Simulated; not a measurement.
# What other settings do to the phonons of Ba2H3I (P-3m1)

Wanted: the effect of changed and faulty phonon settings on Ba2H3I (P-3m1).

Calculated with an electronic-structure code; DFT PBEsol, scalar-relativistic, plane waves, PseudoDojo norm-conserving pseudopotentials.

## (1) Set-up

It takes space group P-3m1 (No. 164, trigonal). The conventional cell has a = 4.429 Å, b = 4.429 Å, c = 7.915 Å, α = 90.00°, β = 90.00°, γ = 120.00°. Ba has 7 H at 2.58 to 2.95 Å and 3 I at 3.57 Å nearest. Nearest to H lie 4 Ba at 2.58 to 2.61 Å. Nearest to H lie 6 H at 2.80 Å and 6 Ba at 2.95 Å. I has 6 Ba at 3.57 Å nearest. Farther neighbours and most contacts between anions are not listed.

## (2) Linear response at the zone centre

The cell comes from relaxations at this level that are not shown. The zone centre is the only wavevector solved here; it holds the modes that light can see, as far as symmetry allows. No field response is asked.

Contents of input.yaml:

```yaml
crystal:
  lattice:
    - [4.4292471833, 0.0, 0.0]
    - [-2.2146235917, 3.8358405804, 0.0]
    - [0.0, 0.0, 7.9148717423]
  atoms:
    - { symbol: Ba, position: [0.6666666667, 0.3333333333, 0.6855189978] }
    - { symbol: Ba, position: [0.3333333333, 0.6666666667, 0.3144810022] }
    - { symbol: H, position: [0.6666666667, 0.3333333333, 0.3562193981] }
    - { symbol: H, position: [0.3333333333, 0.6666666667, 0.6437806019] }
    - { symbol: H, position: [0.0, 0.0, 0.5] }
    - { symbol: I, position: [0.0, 0.0, 0.0] }
kpoints:
  mp_grid: { grid: [6, 6, 4] }
hamiltonian:
  xc: pbesol
  pseudopotentials: { kind: nc, accuracy: standard }
scf:
  occupations: { method: fixed }
output:
  eigenvalues: true
phonons:
  method: dfpt
```

Command:

```
dft run input.yaml --threads 4 --pin off --max-ram 7168MiB --backend cpu --events-out ev --progress --plain --runs-dir out
```

Numbers of over 12 decimals in the logs are rounded to 6 here.

Log:

```text
Engine: dft, aarch64-unknown-linux-gnu
Pseudopotentials: kind: nc
Pseudopotential: Ba, nc, valence charge 10, recommended cutoff 770 eV (normal), Ba.nc.paw (PseudoDojo's, or run here from an input of PseudoDojo's; its table is named by hamiltonian.pseudopotentials.accuracy)
Pseudopotential: H, nc, valence charge 1, recommended cutoff 979.609905 eV (normal), H.nc.paw (PseudoDojo's, or run here from an input of PseudoDojo's; its table is named by hamiltonian.pseudopotentials.accuracy)
Pseudopotential: I, nc, valence charge 7, recommended cutoff 952.398519 eV (normal), I.nc.paw (PseudoDojo's, or run here from an input of PseudoDojo's; its table is named by hamiltonian.pseudopotentials.accuracy)
Functional definition: PBEsol
  exchange = pbesol_x
  correlation = pbesol_c
Crystal: 6 atoms, lattice volume = 134.473 Å³
Basis set: ecut = 979.609905 eV, 9353 PW (Γ), exchange–correlation on 96×96×162 points (8 copies of the dense FFT grid, shifted against one another)
Bands: 21, of which v1, the nominal top of the filled ones, is band 15 counted from 1 (14 counted from 0)
Symmetry: 12 space group operations
k-points: 47 of 144 (irreducible under 2 space group operations, time reversal used)
Non-local potential: Ba, projectors of the file, l = 0: 2, l = 1: 2, l = 2: 2, l = 3: 2
Non-local potential: H, projectors of the file, l = 0: 2, l = 1: 1
Non-local potential: I, projectors of the file, l = 0: 2, l = 1: 2, l = 2: 2, l = 3: 2
Initial density: superposition of atomic densities (chi_scale 0.1, normalization cell, long waves kept (reshape's long-wave potential 0.14 eV rms))
Initial wavefunctions: pseudopotential atomic-orbital guess
Functional: x = pbesol(κ = 0.804, μ = 0.123457), c = pbesol(β = 0.046)
SCF iter   1: F=—  HF=-1935.025608 eV  |F-HF|=—  |Δ(HF+E_count)|=         —  Δρ=6.46e-2  dr2=3.20e1  ethr=3.10e-3  ⟨swp⟩=7.1  Hψ=6238  notcnv=0  defer=166
preconditioner: auto → Resta (q_TF=auto, 2.125 Å⁻¹)  ε∞=3.3  [insulator: Δε(μ)=0.036 eV  Ē_g=10.836 eV  n_scr=22 (ndim 8)  ℏωp=16.3 eV  f_vac=0.000  ε∞_Penn≈3.3]
SCF iter   2: F=—  HF=-1929.214410 eV  |F-HF|=—  |Δ(HF+E_count)|=    5.81e0  Δρ=2.04e-2  dr2=1.08e0  ethr=3.10e-3  ⟨swp⟩=6.3  Hψ=3228  notcnv=0  defer=156
SCF iter   3: F=—  HF=-1928.914228 eV  |F-HF|=—  |Δ(HF+E_count)|=   3.00e-1  Δρ=8.84e-3  dr2=2.44e-1  ethr=3.10e-3  ⟨swp⟩=2.6  Hψ=1536  notcnv=0  defer=174
SCF iter   4: F=—  HF=-1928.854201 eV  |F-HF|=—  |Δ(HF+E_count)|=   6.00e-2  Δρ=2.27e-3  dr2=1.02e-2  ethr=8.14e-4  ⟨swp⟩=3.8  Hψ=2130  notcnv=0  defer=182
SCF iter   5: F=—  HF=-1928.856201 eV  |F-HF|=—  |Δ(HF+E_count)|=   2.00e-3  Δρ=3.20e-4  dr2=1.68e-4  ethr=3.41e-5  ⟨swp⟩=5.8  Hψ=2132  notcnv=0  defer=187
SCF iter   6: F=—  HF=-1928.856326 eV  |F-HF|=—  |Δ(HF+E_count)|=   1.25e-4  Δρ=6.48e-5  dr2=5.05e-6  ethr=5.60e-7  ⟨swp⟩=2.4  Hψ=1685  notcnv=0  defer=187
SCF iter   7: F=—  HF=-1928.856329 eV  |F-HF|=—  |Δ(HF+E_count)|=   2.48e-6  Δρ=1.13e-5  dr2=2.02e-7  ethr=1.68e-8  ⟨swp⟩=3.0  Hψ=1635  notcnv=0  defer=183
SCF iter   8: F=—  HF=-1928.856350 eV  |F-HF|=—  |Δ(HF+E_count)|=   2.09e-5  Δρ=2.34e-6  dr2=9.97e-9  ethr=6.73e-10  ⟨swp⟩=2.6  Hψ=1728  notcnv=0  defer=183
SCF iter   9: F=—  HF=-1928.856350 eV  |F-HF|=—  |Δ(HF+E_count)|=   2.90e-9  Δρ=4.96e-7  dr2=3.86e-10  ethr=3.32e-11  ⟨swp⟩=2.4  Hψ=1678  notcnv=0  defer=183
SCF iter  10: F=-1928.856350 eV  HF=-1928.856350 eV  |F-HF|=1.59e-12  |Δ(HF+E_count)|=  1.57e-10  Δρ=1.05e-7  dr2=2.05e-11  ethr=1.00e-12  ⟨swp⟩=28.7  Hψ=13406  notcnv=0
SCF 1 converged in 10 iterations: F = -1928.856350 eV  dr2 = 2.05e-11
DFPT response loops at Γ: preconditioner auto → Resta (q_TF=auto, 2.125 Å⁻¹)  ε∞=5.4 (no band partly filled); β = 1.00, the filter's whole step (`scf.mixing.beta` (0.50) is not read by the response loops at its default; to damp them type it under 1.00, their step now; it binds the ground state too); Broyden in place of MSR1
SCF converged after 10 iterations
Free energy (F): -1928.856350 eV
Harris-Foulkes:  -1928.856350 eV  (|F-HF|=1.59e-12)
Internal energy: -1928.856350 eV  (E = F + TS)
E sigma→0 (E₀):  -1928.856350 eV
Fermi energy:    6.620540 eV
--- Per-component energies (eV) ---
  E_band       = -115.635165
  E_kinetic    = 487.696121
  E_local      = -895.149251  (includes V_loc(G=0)·N_el)
  E_nonlocal   = 260.008459
  E_hartree    = 220.146489
  E_xc         = -493.331826
  E_vxc        = -408.483446  (∫ρ·V_xc dr)
  E_ewald      = -1508.226342
  E_smearing   = -0.000000  (= −TS)
  E_closure    = -0.000000  (closes the sum)
  Σ components = -1928.856350   (vs F -1928.856350, Δ=0.00e0)
--- Band table (eV; the first three rows and the last of 47) ---
  k-point 0: bands = [... 11 lower, 4.2662, 4.2662, 4.3744, 6.5763, 9.1653, 9.3145, 9.3145, 9.4132, ... 2 higher]
  k-point 1: bands = [... 11 lower, 4.2550, 4.2550, 4.4105, 6.5958, 9.1975, 9.1975, 9.2626, 9.6535, ... 2 higher]
  k-point 2: bands = [... 11 lower, 4.2439, 4.2439, 4.4663, 6.6205, 9.1120, 9.1120, 9.3547, 10.0048, ... 2 higher]
  k-point 46: bands = [... 11 lower, 3.5908, 4.5239, 4.6912, 4.8729, 9.3566, 9.5293, 9.9027, 10.6190, ... 2 higher]
--- Phonons (Γ-DFPT): 8 representative perturbations + reference, on 47 of 144 k-points (Σ response iterations 28) ---
  k mesh reduced under 2 symmetry operations, with k and −k counted as one. Each operation leaves every solved perturbation unchanged. A smaller set is not used because it would not reduce the number of displacements times k-points to solve
  ASR residual: 1.577e-4 → 0.000e0 eV/Å²; symmetrization residual: 3.592e-7 eV/Å²
  ASR residual per site (eV/Å²): 1.58e-4 1.58e-4 1.92e-5 1.92e-5 3.01e-5 9.65e-5
  Γ frequencies (cm⁻¹): 0.00 0.00 0.00 68.30 68.30 69.88 69.88 94.34 125.87 460.13 460.13 576.68 709.29 740.42 849.10 849.10 868.67 868.67
  non-analytic LO–TO correction: not included (Born effective charges unavailable; polar crystals: no LO–TO splitting at Γ)
```

It took 4.7 min on 4 threads of Arm Neoverse N1, shared host; peak memory 2.2 GiB; 11 min of CPU time.

Reading the cycles: dr2 is the Hartree energy of the density residual (eV), the measure of convergence; HF is the Harris–Foulkes estimate of the energy, which meets the free energy F at convergence.

This step gave:

| Quantity | Value |
| --- | --- |
| gap on the k-mesh | 2.025 eV |
| volume per atom | 22.41 Å³ |
| sum-rule residual before enforcement | 1.58e-4 eV/Å² |
| point group | -3m |
| highest optical mode at the zone centre (no LO-TO term) | 868.7 cm⁻¹ |
| lowest optical zone-centre mode | 68.3 cm⁻¹ |

Without the LO-TO term. Patterns of degenerate modes are one choice out of their space. The modes at Γ (shares of kinetic energy by element, %):

| mode | frequency (cm⁻¹) | symmetry | Ba % | H % | I % |
| --- | --- | --- | --- | --- | --- |
| 1 | 0.0 | acoustic | 68 | 1 | 31 |
| 2 | 0.0 | acoustic | 68 | 1 | 31 |
| 3 | 0.0 | acoustic | 68 | 1 | 31 |
| 4 | 68.3 | Eu | 31 | 0 | 69 |
| 5 | 68.3 | Eu | 31 | 0 | 69 |
| 6 | 69.9 | Eg | 100 | 0 | 0 |
| 7 | 69.9 | Eg | 100 | 0 | 0 |
| 8 | 94.3 | A2u | 31 | 0 | 69 |
| 9 | 125.9 | A1g | 100 | 0 | 0 |
| 10 | 460.1 | Eu | 1 | 99 | 0 |
| 11 | 460.1 | Eu | 1 | 99 | 0 |
| 12 | 576.7 | A2u | 0 | 100 | 0 |
| 13 | 709.3 | A1g | 0 | 100 | 0 |
| 14 | 740.4 | A2u | 1 | 99 | 0 |
| 15 | 849.1 | Eg | 0 | 100 | 0 |
| 16 | 849.1 | Eg | 0 | 100 | 0 |
| 17 | 868.7 | Eu | 0 | 100 | 0 |
| 18 | 868.7 | Eu | 0 | 100 | 0 |

Displacements in mode 4 (68.3 cm⁻¹), the largest set to 1:
```
Ba1  0.07 -0.46  0.00
Ba2  0.07 -0.46  0.00
H3   0.07 -0.43  0.00
H4   0.07 -0.43  0.00
H5   0.07 -0.43  0.00
I6  -0.16  1.00  0.00
```

Displacements in mode 14 (740.4 cm⁻¹), the largest set to 1:
```
Ba1  0.00  0.00 -0.01
Ba2  0.00  0.00 -0.01
H3   0.00  0.00  1.00
H4   0.00  0.00  1.00
H5   0.00  0.00  0.41
I6   0.00  0.00  0.00
```

Before it was imposed, the acoustic sum rule was missed by 1.6e-4 eV/Å². Small misses are needed for a sound result but don't prove that mesh and cutoff are converged. The lowest optical mode is real, 68.3 cm⁻¹.

## (3) Test: the unrelaxed cell

The change under test: the unrelaxed cell. Away from rest the second derivatives are not those of a minimum. Against the base run the input also has a 2×2×1 q mesh and a cap on SCF iterations.

Contents of input.yaml:

```yaml
crystal:
  lattice:
    - [4.5364032317, 0.0, 0.0]
    - [-2.2682016159, 3.9286404405, 0.0]
    - [0.0, 0.0, 8.11955412]
  atoms:
    - { symbol: Ba, position: [0.66666667, 0.33333333, 0.68471938] }
    - { symbol: Ba, position: [0.33333333, 0.66666667, 0.31528062] }
    - { symbol: H, position: [0.66666667, 0.33333333, 0.35610052] }
    - { symbol: H, position: [0.33333333, 0.66666667, 0.64389948] }
    - { symbol: H, position: [0.0, 0.0, 0.5] }
    - { symbol: I, position: [0.0, 0.0, 0.0] }
kpoints:
  mp_grid: { grid: [6, 6, 4] }
hamiltonian:
  xc: pbesol
  pseudopotentials: { kind: nc, accuracy: standard }
scf:
  occupations: { method: fixed }
  max_iter: 100
output:
  eigenvalues: true
phonons:
  method: dfpt
  dielectric: true
  rigid_motions: translations
  qmesh: [2, 2, 1]
  temperatures: { t_max: 1000, t_step: 50 }
  qpath:
    path:
      - [[0.0, 0.0, 0.0], [0.5, 0.0, 0.0], [0.33333333, 0.33333333, 0.0], [0.0, 0.0, 0.0], [0.0, 0.0, 0.5], [0.5, 0.0, 0.5], [0.33333333, 0.33333333, 0.5], [0.0, 0.0, 0.5]]
      - [[0.5, 0.0, 0.5], [0.5, 0.0, 0.0]]
      - [[0.33333333, 0.33333333, 0.5], [0.33333333, 0.33333333, 0.0]]
    npoints: 10
```

Log:

```text
Warning: phonons: the dynamical matrix that this run interpolates holds no multipole term above the dipole-dipole one, and a site of this crystal is no centre of inversion, so its interpolated transverse optical and acoustic branches and sound speeds can stay off near Gamma, and the density of states and the thermodynamics with them. What a run solves at a wave vector of phonons.qpoints, Gamma apart, where the deck admits one, is free of this, and under fd what a larger phonons.supercell samples
Engine: dft, aarch64-unknown-linux-gnu
Pseudopotentials: kind: nc
Pseudopotential: Ba, nc, valence charge 10, recommended cutoff 770 eV (normal), Ba.nc.paw (PseudoDojo's, or run here from an input of PseudoDojo's; its table is named by hamiltonian.pseudopotentials.accuracy)
Pseudopotential: H, nc, valence charge 1, recommended cutoff 979.609905 eV (normal), H.nc.paw (PseudoDojo's, or run here from an input of PseudoDojo's; its table is named by hamiltonian.pseudopotentials.accuracy)
Pseudopotential: I, nc, valence charge 7, recommended cutoff 952.398519 eV (normal), I.nc.paw (PseudoDojo's, or run here from an input of PseudoDojo's; its table is named by hamiltonian.pseudopotentials.accuracy)
Functional definition: PBEsol
  exchange = pbesol_x
  correlation = pbesol_c
Crystal: 6 atoms, lattice volume = 144.706 Å³
Basis set: ecut = 979.609905 eV, 10043 PW (Γ), exchange–correlation on 96×96×180 points (8 copies of the dense FFT grid, shifted against one another)
Bands: 21, of which v1, the nominal top of the filled ones, is band 15 counted from 1 (14 counted from 0)
Symmetry: 12 space group operations
k-points: 47 of 144 (irreducible under 2 space group operations, time reversal used)
Non-local potential: Ba, projectors of the file, l = 0: 2, l = 1: 2, l = 2: 2, l = 3: 2
Non-local potential: H, projectors of the file, l = 0: 2, l = 1: 1
Non-local potential: I, projectors of the file, l = 0: 2, l = 1: 2, l = 2: 2, l = 3: 2
Initial density: superposition of atomic densities (chi_scale 0.1, normalization cell, long waves kept (reshape's long-wave potential 0.17 eV rms))
Initial wavefunctions: pseudopotential atomic-orbital guess
Functional: x = pbesol(κ = 0.804, μ = 0.123457), c = pbesol(β = 0.046)
SCF iter   1: F=—  HF=-1934.590273 eV  |F-HF|=—  |Δ(HF+E_count)|=         —  Δρ=6.10e-2  dr2=3.12e1  ethr=3.10e-3  ⟨swp⟩=7.1  Hψ=6261  notcnv=0  defer=167
preconditioner: auto → Resta (q_TF=auto, 2.099 Å⁻¹)  ε∞=3.2  [insulator: Δε(μ)=0.035 eV  Ē_g=10.721 eV  n_scr=22 (ndim 8)  ℏωp=15.7 eV  f_vac=0.000  ε∞_Penn≈3.2]
SCF iter   2: F=—  HF=-1929.092759 eV  |F-HF|=—  |Δ(HF+E_count)|=    5.50e0  Δρ=1.93e-2  dr2=9.67e-1  ethr=3.10e-3  ⟨swp⟩=6.4  Hψ=3275  notcnv=0  defer=159
SCF iter   3: F=—  HF=-1928.835606 eV  |F-HF|=—  |Δ(HF+E_count)|=   2.57e-1  Δρ=8.48e-3  dr2=2.29e-1  ethr=3.10e-3  ⟨swp⟩=2.1  Hψ=1462  notcnv=0  defer=162
SCF iter   4: F=—  HF=-1928.785147 eV  |F-HF|=—  |Δ(HF+E_count)|=   5.05e-2  Δρ=2.07e-3  dr2=1.05e-2  ethr=7.62e-4  ⟨swp⟩=3.7  Hψ=2089  notcnv=0  defer=183
SCF iter   5: F=—  HF=-1928.787444 eV  |F-HF|=—  |Δ(HF+E_count)|=   2.30e-3  Δρ=3.06e-4  dr2=1.48e-4  ethr=3.49e-5  ⟨swp⟩=5.8  Hψ=2100  notcnv=0  defer=187
SCF iter   6: F=—  HF=-1928.787587 eV  |F-HF|=—  |Δ(HF+E_count)|=   1.42e-4  Δρ=6.33e-5  dr2=7.04e-6  ethr=4.94e-7  ⟨swp⟩=2.9  Hψ=1767  notcnv=0  defer=187
SCF iter   7: F=—  HF=-1928.787594 eV  |F-HF|=—  |Δ(HF+E_count)|=   6.86e-6  Δρ=1.70e-5  dr2=4.84e-7  ethr=2.35e-8  ⟨swp⟩=2.3  Hψ=1521  notcnv=0  defer=187
SCF iter   8: F=—  HF=-1928.787645 eV  |F-HF|=—  |Δ(HF+E_count)|=   5.13e-5  Δρ=3.04e-6  dr2=1.95e-8  ethr=1.61e-9  ⟨swp⟩=2.7  Hψ=1751  notcnv=0  defer=187
SCF iter   9: F=—  HF=-1928.787645 eV  |F-HF|=—  |Δ(HF+E_count)|=   1.19e-8  Δρ=6.00e-7  dr2=7.90e-10  ethr=6.51e-11  ⟨swp⟩=2.9  Hψ=1733  notcnv=0  defer=187
SCF iter  10: F=-1928.787645 eV  HF=-1928.787645 eV  |F-HF|=6.82e-13  |Δ(HF+E_count)|=  2.62e-10  Δρ=9.57e-8  dr2=2.14e-11  ethr=1.00e-12  ⟨swp⟩=28.7  Hψ=13368  notcnv=0
SCF 1 converged in 10 iterations: F = -1928.787645 eV  dr2 = 2.14e-11
DFPT response loops at Γ: preconditioner auto → Resta (q_TF=auto, 2.099 Å⁻¹)  ε∞=5.3 (no band partly filled); β = 1.00, the filter's whole step (`scf.mixing.beta` (0.50) is not read by the response loops at its default; to damp them type it under 1.00, their step now; it binds the ground state too); Broyden in place of MSR1
── the response to a field inside a basis, on 6×6×4 k-points: an SCF that follows is theirs, and a resumed run solves both again ──
Bands: 16, of which v1, the nominal top of the filled ones, is band 15 counted from 1 (14 counted from 0)
k-points: 42 of 144 (irreducible under 4 space group operations)
[...]
Eigensolver: Dense (42 Hₖ)
[...]
SCF 1 converged in 3 iterations: F = -1928.780004 eV  dr2 = 5.33e-9
DFPT response loops at Γ: preconditioner auto → Resta (q_TF=auto, 2.099 Å⁻¹)  ε∞=5.0 (no band partly filled); β = 1.00, the filter's whole step (`scf.mixing.beta` (0.50) is not read by the response loops at its default; to damp them type it under 1.00, their step now; it binds the ground state too); Broyden in place of MSR1
WARN: field response: ε∞ stands inside a basis, on 6×6×4 points; the force constants stand on the 6×6×4 k-mesh, whose period is 12.57 times the interband length at k = (0.0000, 0.0000, -0.5000), direct gap 2.494 eV, under 14: take them and everything formed from them as unconverged, and compare with a denser kpoints.mp_grid
NSCF: frozen V_eff on 24 k-points
NSCF: frozen V_eff on 94 k-points
DFPT response loops at q = (0, -0.5, 0) (fractional): preconditioner auto → Resta (q_TF=auto, 2.099 Å⁻¹)  ε∞=5.3 (no band partly filled); β = 1.00, the filter's whole step (`scf.mixing.beta` (0.50) is not read by the response loops at its default; to damp them type it under 1.00, their step now; it binds the ground state too); Broyden in place of MSR1
```

It took 8.5 min on 4 threads; peak memory 2.8 GiB.

The run was cut off at the time limit after its SCF cycle had converged; no result of it is taken.

The fault put into the input: phonons at the unrelaxed input cell.

(Continued in part 2 of 2.)

[Logs are printed without paths, hosts, clocks, repeated set-up lines and the standing remarks that a program may print on its own settings, such as how far it seeks lower states.]

[Hosts, paths, dates, database ids (printed as entryN), source tags and the programs' standing remarks are cut or masked in the printed files.]
